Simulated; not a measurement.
# A hole started on one O atom in CaMoO4 (I4_1/a), part 2 of 2

Aim: find out whether an added hole stays on one O atom in CaMoO4 (I4_1/a) by distorting the lattice there, how its energy compares with the band edge, and how the answer depends on the level of theory. The model is a cell of 144 host atoms.

Plane-wave PAW DFT, PBE0 form with 0.245 exact exchange; relaxation of all atoms of a supercell at fixed charge in a uniform background.

So far: The structure; Relaxation with the hole, PBE0 (α = 0.245).

In doubt: the hybrid run may have settled on a false gap or state (step 2), so the values of those runs are not to be relied on.

## 2. Relaxation with the hole, PBE0 (α = 0.245) (continued)

The steps of the relaxation:

| step | energy less that of the first step (eV) | largest force component (eV/Å) |
| --- | --- | --- |
| 1 | 0.0000 | 1.8019 |
| 2 | -1.4039 | 0.8100 |
| 3 | -1.6669 | 0.2544 |
| 4 | -1.7004 | 0.1174 |
| 5 | -1.6989 | 0.2519 |
| 6 | -1.7267 | 0.0539 |
| 7 | -1.7347 | 0.0889 |
| 8 | -1.7389 | 0.0458 |
| 9 | -1.7413 | 0.0568 |
| 10 | -1.7422 | 0.0366 |
| 11 | -1.7426 | 0.0169 |

Relaxation step 5 was tried and not accepted.

The atoms that moved most (Å, from the sites as typed, ahead of the random displacement):

| atom | dx | dy | dz | length |
| --- | --- | --- | --- | --- |
| O44 | 0.159 | 0.265 | -0.141 | 0.339 |
| Mo52 | -0.076 | -0.037 | 0.144 | 0.167 |
| O59 | 0.017 | -0.150 | -0.054 | 0.160 |
| O54 | -0.092 | -0.073 | 0.103 | 0.157 |
| Ca86 | -0.062 | 0.082 | -0.046 | 0.113 |
| O137 | -0.069 | -0.078 | -0.023 | 0.107 |
| Ca133 | 0.023 | 0.074 | 0.069 | 0.104 |
| O89 | 0.064 | 0.075 | 0.028 | 0.103 |

The moves above count from the input, in which the atoms at the trial site were already displaced.

Neighbours of the ideal centre at the end:

| atom | distance (Å) |
| --- | --- |
| O129 | 0.078 |
| Mo52 | 1.838 |
| Ca133 | 2.529 |
| O44 | 2.537 |
| Ca86 | 2.567 |
| O137 | 2.674 |
| O89 | 2.710 |
| O54 | 2.730 |

Largest moments: 0.67 μB on O129, 0.13 μB on O44 and 0.05 μB on O54. The sizes of the moments in the atoms' spheres add to about 1.0 μB, shared by 2.1 atoms in effect, 98 % of it within 3.2 Å of the largest: the carrier is localised at or next to the trial site.

## 3. The states that it is compared with

Its energy has a meaning only beside the cell without the carrier and the carrier left in the undistorted cell, under the same functional.

Times on 1 × NVIDIA GB200 with 32 threads of Arm Neoverse V2, shared host:

| charge | start | kind | largest moment on one atom (μB) | time |
| --- | --- | --- | --- | --- |
| 0 | ideal sites | relaxation | - | 45 s |
| +1 | the relaxed neutral cell | single point, state in doubt | 0.02 | 78 s |

Distances from O129, which holds the largest moment, without and with the hole:

| atom | without (Å) | with (Å) | change (Å) |
| --- | --- | --- | --- |
| Mo52 | 1.76 | 1.91 | 0.15 |
| Ca133 | 2.43 | 2.49 | 0.06 |
| Ca86 | 2.46 | 2.52 | 0.06 |
| O44 | 2.88 | 2.55 | -0.33 |

Among the unlike neighbours of O129, the distance changes most, or as much as any, to Mo52, from 1.76 to 1.91 Å.

## 4. States in the gap, PBE0 (α = 0.245)

A single point on the relaxed atoms asks for the levels and how far each is spread.

Contents of qp1_M1_trap.hyb/input.yaml:

```yaml
crystal:
  checkpoint: "../qp1_M1_trap.hrelax.run"
  host: checkpoint
total_charge: 1
basis:
  ecutwfc: 420
  xc_grid: 2
hamiltonian:
  xc: { preset: pbe0, exx: 0.245 }
kpoints:
  mp_grid: { grid: [1, 1, 1] }
magnetization:
  spin_polarized: true
  initial_magnetization: 1
  spin_locking: { lock_magnetization: hard }
scf:
  occupations: { method: fixed }
  max_iter: 100
output:
  forces: true
  charged_corrections:
    epsilon: [4.06, 4.06, 4.11]
    static_epsilon: [12.77, 12.77, 10.32]
    defect_position: [0.538454, 0.592393, 0.530458]
  eigenvalues: true
  eigenstates: { localisation: true }
  efg: {}
checkpoint:
  read: "../qp1_M1_trap.hrelax.run"
  write: "../qp1_M1_trap.hyb.run"
  compress: false
  write_wavefunctions: true
  write_every: 100000
```

Launch:

```console
dft run input.yaml --threads 32 --pin off --max-ram 84787MiB --backend cuda --events-out ev --progress --plain --runs-dir out --max-vram 78GiB
```

Numbers of over 12 decimals in the logs are rounded to 6 here.

Log:

```text
[...]
crystal.checkpoint: the structure is that of <dir>, a `relax` run, at its step 11: its result, under {"exchange":"pbe","correlation":"pbe","exx":{"coeff":0.245,"omega":null}} at a charge of 1 e; 144 atoms read, 1 with a starting moment; [...]
Mo: output.efg is read without spin–orbit coupling, which moves field gradients at and beside such atoms by some per cent and up to a factor of two; PAW files take it under magnetization.noncollinear and magnetization.spin_orbit
[...]
GPU FFT provider: cuFFT
GPU libraries: cuBLAS 13.8.1, cuFFT 12.4.0, cuSOLVER 12.3.2
[...]
Crystal: 144 atoms, lattice volume = 1837.882 Å³
Basis set: ecut = 420 eV, 35947 PW (Γ), exchange–correlation on 192×192×288 points (8 copies of the dense FFT grid, shifted against one another)
Bands: 720, of which v1, the nominal top of the filled ones, is band 576 counted from 1 (575 counted from 0)
Symmetry: 1 space group operations
[...]
k-points: 1
[...]
Stability of the state it starts from, as read at its close in the collinear treatment: not read, because the functional holds exact exchange (a hybrid, or Hartree-Fock), whose exchange loop this test does not read (fock_operator); its run was given moments
[...]
GPU buffer pool allocated for 1327104 grid points (all kernels)
[...]
Frozen-core exchange: fock
[...]
SCF iter   2: F=-217199.452771 eV  HF=-217199.452771 eV  |Δ(HF+E_count)|=   1.63e-9  Δρ=4.92e-7 (↑2.06e-7 ↓4.92e-7)  dr2=1.78e-9  dr2_m=1.63e-9  M=1.000 μB ∫|m|=1.284 μB sched 1.00e-12)  Hψ=3237
SCF 1 converged in 2 iterations: F = -217199.452771 eV  dr2 = 1.78e-9
[...]
hybrid outer 1: dexx = +1.032e-9 eV, tail = 7.38e-9 eV
[...]
SCF 2 converged in 5 iterations: F = -217199.452771 eV  dr2 = 4.73e-10
[...]
Magnetization: 1.0000 μB (576.0000 up, 575.0000 down)
Absolute magnetization: 1.2860 μB (∫|ρ↑−ρ↓|, with the PAW one-centre terms)
[...]
Per-site moments (μB) at R_I (Å): [(-3.0471807846632756e-5, 0.997594), (6.493501871452288e-5, 0.986624), (-0.00016912, 0.725241), [... 6 left out ...]
Free energy (F): -217199.452771 eV
[...]
Internal energy: -217199.452771 eV  (E = F + TS)
E sigma→0 (E₀):  -217199.452771 eV
Fermi energy:    5.748710 (↑ 5.745969, ↓ 5.748710) eV
[...]
--- Forces (eV/Å), atoms counted from 1 ---
  atom   1  Ca     0.00054463    -0.00160435    -0.00004720
  atom   2  Ca     0.00329962     0.00207574    -0.00053756
  [... 4 atoms left out ...]
  [... 138 more lines of this table ...]
  max |Σ_I F_I| component: 3.63e-5 eV/Å
--- PAW observables at the nuclei: V_zz in 10²¹ V/m², potentials from the cell's mean, atoms counted from 1 ---
  [...]
F Makov-Payne    = n/a  (the rows are of the electrons' constant alone; dft place-levels tells what screens the charge)
[...]
--- Band table (eV) ---
[...]
```

Wall time 36 s (1 × NVIDIA GB200 with 32 threads of Arm Neoverse V2, shared host); peak memory 4.2 GiB.

States next to the filling edge at the first k-point, on the run's own zero (eigenstates.tsv). The participation number counts the atoms that a state is spread over, of 144; bands count from 0.

| spin | band | energy (eV) | occupation | participation | largest share on | share |
| --- | --- | --- | --- | --- | --- | --- |
| down | 569 | 5.593 | 1.00 | 47.2 | O21 | 0.06 |
| down | 570 | 5.604 | 1.00 | 58.4 | O68 | 0.04 |
| down | 571 | 5.608 | 1.00 | 59.0 | O127 | 0.04 |
| down | 572 | 5.631 | 1.00 | 59.6 | O82 | 0.04 |
| down | 573 | 5.739 | 1.00 | 53.4 | O57 | 0.03 |
| down | 574 | 5.749 | 1.00 | 57.5 | O66 | 0.03 |
| down | 575 | 7.856 | 0.00 | 2.5 | O129 | 0.62 |
| down | 576 | 11.163 | 0.00 | 3.8 | Mo52 | 0.49 |
| down | 577 | 11.501 | 0.00 | 7.4 | Mo52 | 0.28 |
| down | 578 | 11.575 | 0.00 | 46.6 | Mo52 | 0.07 |
| down | 579 | 11.692 | 0.00 | 8.8 | Mo123 | 0.30 |
| up | 570 | 5.592 | 1.00 | 48.3 | O21 | 0.06 |
| up | 571 | 5.601 | 1.00 | 56.9 | O68 | 0.04 |
| up | 572 | 5.605 | 1.00 | 58.1 | O127 | 0.04 |
| up | 573 | 5.630 | 1.00 | 59.0 | O82 | 0.04 |
| up | 574 | 5.740 | 1.00 | 51.2 | O116 | 0.03 |
| up | 575 | 5.746 | 1.00 | 54.4 | O66 | 0.03 |
| up | 576 | 11.132 | 0.00 | 3.6 | Mo52 | 0.50 |
| up | 577 | 11.391 | 0.00 | 3.8 | Mo52 | 0.48 |
| up | 578 | 11.554 | 0.00 | 31.4 | Mo123 | 0.13 |
| up | 579 | 11.667 | 0.00 | 8.6 | Mo123 | 0.32 |
| up | 580 | 11.794 | 0.00 | 19.1 | Mo123 | 0.15 |

Under PBE0 form with 0.245 exact exchange at the zone centre alone, the highest filled state is spin down, spread over 57 of 144 atoms, and the lowest empty one, 2.11 eV above it, is spin down, spread over 2 of 144 atoms.

The largest moments in the atoms' spheres: O129 0.67, O44 0.13, O54 0.05, O89 0.04, Mo52 -0.02, O143 0.01 μB.

Isotropic hyperfine couplings from the contact spin densities (Fermi contact term with core polarisation, no dipolar part), the largest:

| atom | isotope | distance from the centre (Å) | contact spin density (e/Å³) | A (MHz) |
| --- | --- | --- | --- | --- |
| O129 | 17O | 0.08 | 0.463 | -41.6 |
| Mo52 | 95Mo | 1.84 | -0.577 | 25.0 |
| O44 | 17O | 2.54 | 0.193 | -17.4 |
| Mo123 | 95Mo | 2.85 | -0.170 | 7.4 |
| O89 | 17O | 2.71 | 0.0617 | -5.5 |
| O54 | 17O | 2.73 | 0.0482 | -4.3 |
| O143 | 17O | 3.05 | 0.0384 | -3.4 |
| Mo99 | 95Mo | 4.06 | 0.0290 | -1.3 |
| Ca86 | 43Ca | 2.57 | -0.0280 | 1.2 |
| O12 | 17O | 4.59 | -0.0138 | 1.2 |

## 5. Placing the level against the band edges

A charged cell interacts with its images and has another zero of potential than the host, so place-levels corrects and aligns it with a run of the defect-free crystal.

Contents of levels.hyb.yaml:

```yaml
host:
  run: host.hyb.run
states: [qp1_M1_trap.hyb.run, q0_ideal.hyb.run]
geometry_from:
  qp1_M1_trap.hyb.run: qp1_M1_trap.hrelax.run
  q0_ideal.hyb.run: q0_ideal.hrelax.run
  host.hyb.run: host.hrelax.run
chemical_potentials: {}
```

Launch:

```console
dft place-levels levels.hyb.yaml -- --threads 32 --pin off --max-ram 84787MiB
```

Log:

```text
(+1/0) 0.519 eV above the valence edge, 5.248 eV under the conduction edge
formation energy of charge +1: -0.519 eV with the Fermi level at the valence edge
formation energy of charge 0: +0.000 eV with the Fermi level at the valence edge
  edges by {"exchange":"pbe","correlation":"pbe","exx":{"coeff":0.245,"omega":null}}, gap 5.767 eV; the host is sampled to repeats of 12.40 Å
  the defect's cells are sampled to repeats of 12.40 Å, like sampling
  charge +1: -217199.3170 eV with its correction of +0.136 eV, at epsilon [12.77, 12.77, 10.32], aligned at sites: -0.0065 eV, mean over 68 atomic sites at or beyond 6.20 Å from the host's site at [0.5383, 0.5928, 0.5311] by the defect at [0.5385, 0.5924, [...]
  charge +1: by its spins about the atoms it stands at 0.523 0.585 0.508, with an rms radius of about 1.8 Å (1.0 0.9 1.2 Å across the planes of the cell's vectors)
  charge 0: +0.000 eV for its dipole among its images, +0.000 omitted
  of the host: a hybrid's levels can ripple along a path where its exchange mesh is coarse, and an extremum then takes the crest, of which none of its warnings tells: converge the edges in the exchange mesh (kpoints.mp_grid)
  of states[0] (qp1_M1_trap.hyb.run): its only k-point is the zone centre, where a defect's energies can be off by tenths of an eV or more: see "From the zone centre to a mesh" in the quickstart; [...]
  of states[1] (q0_ideal.hyb.run): its only k-point is the zone centre, where a defect's energies can be off by tenths of an eV or more: see "From the zone centre to a mesh" in the quickstart
```

Elapsed: 0.19 s, on 32 threads.

Counted from the neutral cell, this state lies 0.52 eV below a free hole at the valence top.

## 6. Koopmans check

With the atoms held, the hole is filled again. If the energy is linear in the filling of the trapped state, its one-particle level equals the difference of the two total energies; the miss tells whether the cure for self-interaction is too weak or too strong.

Contents of vertical.hyb.yaml:

```yaml
host:
  run: host.hyb.run
states: [qp1_M1_trap.hyb.run, q0_ideal.hyb.run]
geometry_from:
  qp1_M1_trap.hyb.run: qp1_M1_trap.hrelax.run
  q0_ideal.hyb.run: q0_ideal.hrelax.run
  host.hyb.run: host.hrelax.run
  qp1_M1_trap.hyb.at_q0.run: qp1_M1_trap.hrelax.run
chemical_potentials: {}
epsilon: [4.06, 4.06, 4.11]
static_epsilon: [12.77, 12.77, 10.32]
vertical:
  - { from: qp1_M1_trap.hyb.run, to: qp1_M1_trap.hyb.at_q0.run, alignment: { sites: { defect_position: [0.538454, 0.592393, 0.530458] } } }
```

Launch:

```console
dft place-levels vertical.hyb.yaml -- --threads 32 --pin off --max-ram 84787MiB
```

Log:

```text
[...]
(+1/0) 0.519 eV above the valence edge, 5.248 eV under the conduction edge
formation energy of charge +1: -0.519 eV with the Fermi level at the valence edge
formation energy of charge 0: +0.000 eV with the Fermi level at the valence edge
vertical +1 to 0: -3.971 eV against the conduction edge, +1.796 eV against the valence edge
  from vertical[0].from (qp1_M1_trap.hyb.run) to vertical[0].to (qp1_M1_trap.hyb.at_q0.run): correction +0.139 eV (with +0.000 eV of the moments' energy among images, +0.004 omitted), at epsilon [4.06, 4.06, 4.11], the first's at [12.77, 12.77, 10.32]; [...]
  one-particle level at charge +1: +1.844 eV over the valence edge, correction -0.279 eV
  of that level: its mesh has one k-point along a cell vector, or a list of points, so that it can be tenths of an eV off: output.eigenstates.nscf_kmesh removes part of the error, and two divisions an axis in kpoints.mp_grid remove most of it
  one-particle level at charge 0: +1.701 eV over the valence edge, correction +0.556 eV
[...]
the defect's cells are sampled to repeats of 12.40 Å, like sampling
[...]
charge +1: by its potential at epsilon [4.06, 4.06, 4.11] it stands at 0.470 0.583 0.490, with an rms radius of about 0.4 Å (0.0 0.0 0.4 Å across the planes of the cell's vectors)
  charge 0: +0.000 eV for its dipole among its images, +0.000 omitted
[...]
of vertical[0].from (qp1_M1_trap.hyb.run): its only k-point is the zone centre, where a defect's energies can be off by tenths of an eV or more: see "From the zone centre to a mesh" in the quickstart; [...]
  of vertical[0].to (qp1_M1_trap.hyb.at_q0.run): its only k-point is the zone centre, where a defect's energies can be off by tenths of an eV or more: see "From the zone centre to a mesh" in the quickstart; [...]
```

The job ended after 0.33 s (32 threads).

For the trial state:

| vertical level from total energies (eV) | its correction (eV) | one-particle level at charge +1 (eV) | at charge 0 (eV) |
| --- | --- | --- | --- |
| 1.80 | 0.14 | 1.84 | 1.70 |

All above the valence top and corrected for the images. The level at charge +1 misses the vertical level by 0.05 eV, less than the image corrections that enter it (-0.28 eV on the one-particle level, 0.14 eV on the vertical one), so the test is rough.

## 7. Relaxing again with PBEsol

As a control, the same structure relaxes without exact exchange or U. The start is the structure of PBE0 (α = 0.245).

Contents of qp1_M1_trap.semirelax/input.yaml:

```yaml
crystal:
  checkpoint: "../qp1_M1_trap.hrelax.run"
  host: checkpoint
total_charge: 1
basis:
  ecutwfc: 420
  xc_grid: 2
hamiltonian:
  xc: pbesol
kpoints:
  mp_grid: { grid: [1, 1, 1] }
magnetization:
  spin_polarized: true
  initial_magnetization: 1
  spin_locking: { lock_magnetization: hard }
scf:
  occupations: { method: fermi_dirac, width: 0.01 }
  max_iter: 100
output:
  forces: true
  charged_corrections:
    epsilon: [4.06, 4.06, 4.11]
    static_epsilon: [12.77, 12.77, 10.32]
    defect_position: [0.538454, 0.592393, 0.530458]
relax:
  f_tol: 0.02
  max_steps: 60
  escape_saddle: false
checkpoint:
  read: "../qp1_M1_trap.hrelax.run"
  write: "../qp1_M1_trap.semirelax.run"
  compress: false
  write_wavefunctions: true
  write_every: 100000
```

Launch:

```console
dft run input.yaml --threads 32 --pin off --max-ram 84787MiB --backend cuda --events-out ev --progress --plain --runs-dir out --max-vram 78GiB
```

Wall time 14 s (1 × NVIDIA GB200 with 32 threads); peak memory 3.2 GiB; 48 s of CPU time.

The relaxation took 6 steps and gained 1.07 eV, a gain that holds the host's own adjustment to the other functional too.

From the single point at the end of this step. The sizes of the moments in the atoms' spheres add to about 1.0 μB, shared by more than 30 atoms in effect: the carrier has spread out.

No level is given here: the program refused to align this charged cell with the host.

## 8. Atoms held, PBE0 (α = 0.15)

With the atoms held, the share of exact exchange is changed, to see how the carrier and its level follow it.

Contents of qp1_M1_trap.hyb2/input.yaml:

```yaml
crystal:
  checkpoint: "../qp1_M1_trap.hrelax.run"
  host: checkpoint
total_charge: 1
basis:
  ecutwfc: 420
  xc_grid: 2
hamiltonian:
  xc: { preset: pbe0, exx: 0.15 }
kpoints:
  mp_grid: { grid: [1, 1, 1] }
magnetization:
  spin_polarized: true
  initial_magnetization: 1
  spin_locking: { lock_magnetization: hard }
scf:
  occupations: { method: fixed }
  max_iter: 100
output:
  forces: true
  charged_corrections:
    epsilon: [4.06, 4.06, 4.11]
    static_epsilon: [12.77, 12.77, 10.32]
    defect_position: [0.538454, 0.592393, 0.530458]
  eigenvalues: true
  eigenstates: { localisation: true }
  efg: {}
checkpoint:
  read: "../qp1_M1_trap.hrelax.run"
  write: "../qp1_M1_trap.hyb2.run"
  compress: false
  write_wavefunctions: true
  write_every: 100000
```

Wall time 48 s (1 × NVIDIA GB200 with 32 threads); peak memory 4.2 GiB.

Largest moments: 0.60 μB on O129, 0.14 μB on O44 and 0.05 μB on O89. The sizes of the moments in the atoms' spheres add to about 1.0 μB, shared by 2.5 atoms in effect, 95 % of it within 3.2 Å of the largest: the carrier is localised at or next to the trial site.

No level is given here: it was not placed, or its alignment, its sampling or the host's magnetic order did not stand the tests.

## 9. All levels of theory side by side

| level of theory | atoms | gap (eV) | atoms that share the moment | localised | energy against the free hole (eV) | Koopmans miss (eV) | time for the trial state |
| --- | --- | --- | --- | --- | --- | --- | --- |
| PBE0 (α = 0.245) † | relaxed | 5.77 | 2.1 | yes | -0.52 | 0.05 | 6.1 min |
| PBEsol | relaxed | - | more than 30 | no | - | - | 22 s |
| PBE0 (α = 0.15) † | held | - | 2.5 | yes | - | - | 48 s |

† Here the hybrid relaxation or its single point carries a warning about the state that it reached (a narrow gap in its semilocal warm-up or between frontier levels), so a lower state with the carrier may exist.

## 10. Results

- carrier localised (PBEsol): no
- state found, lowest state in doubt (PBE0 (α = 0.245)): localised

**Reading.** With PBE0 (α = 0.245) the hole is localised, mostly on O129, and lies 0.52 eV below the free carrier: a stable small polaron at this level. The hybrid relaxation or its single point carries a warning about the state that it reached (a narrow gap in its semilocal warm-up or between frontier levels), so a lower state with the carrier may exist; the numbers describe the state found. Among the unlike neighbours of O129, the distance changes most, or as much as any, to Mo52, from 1.76 to 1.91 Å (PBE0 (α = 0.245)). The answer hangs on the method: localised after relaxing with PBE0 (α = 0.245), spread with PBEsol. Semilocal functionals favour spread carriers, so their answer alone decides nothing. PBE0 (α = 0.245) meets the Koopmans condition for the level at charge +1 within 0.05 eV, which is inside the error of levels at one k-point in a cell of this size. A relaxation step took 30 s with PBE0 (α = 0.245) and 2.4 s with PBEsol. The point with the carrier in the undistorted cell ran without the search for lower states. One trial site was relaxed, so another site or form can lie lower. What this leaves open: sampling at the zone centre alone can move energies of charged and open-shell states by tenths of an eV or more in cells of this size.

[Logs are printed without paths, hosts, clocks, repeated set-up lines and the standing remarks that a program may print on its own settings, such as how far it seeks lower states.]

[Hosts, paths, dates, database ids (printed as entryN), source tags and the programs' standing remarks are cut or masked in the printed files.]

[For some hosts the program warned that the k-mesh of the response run may be too coarse for force constants and the static dielectric constant; such warnings are not shown here.]
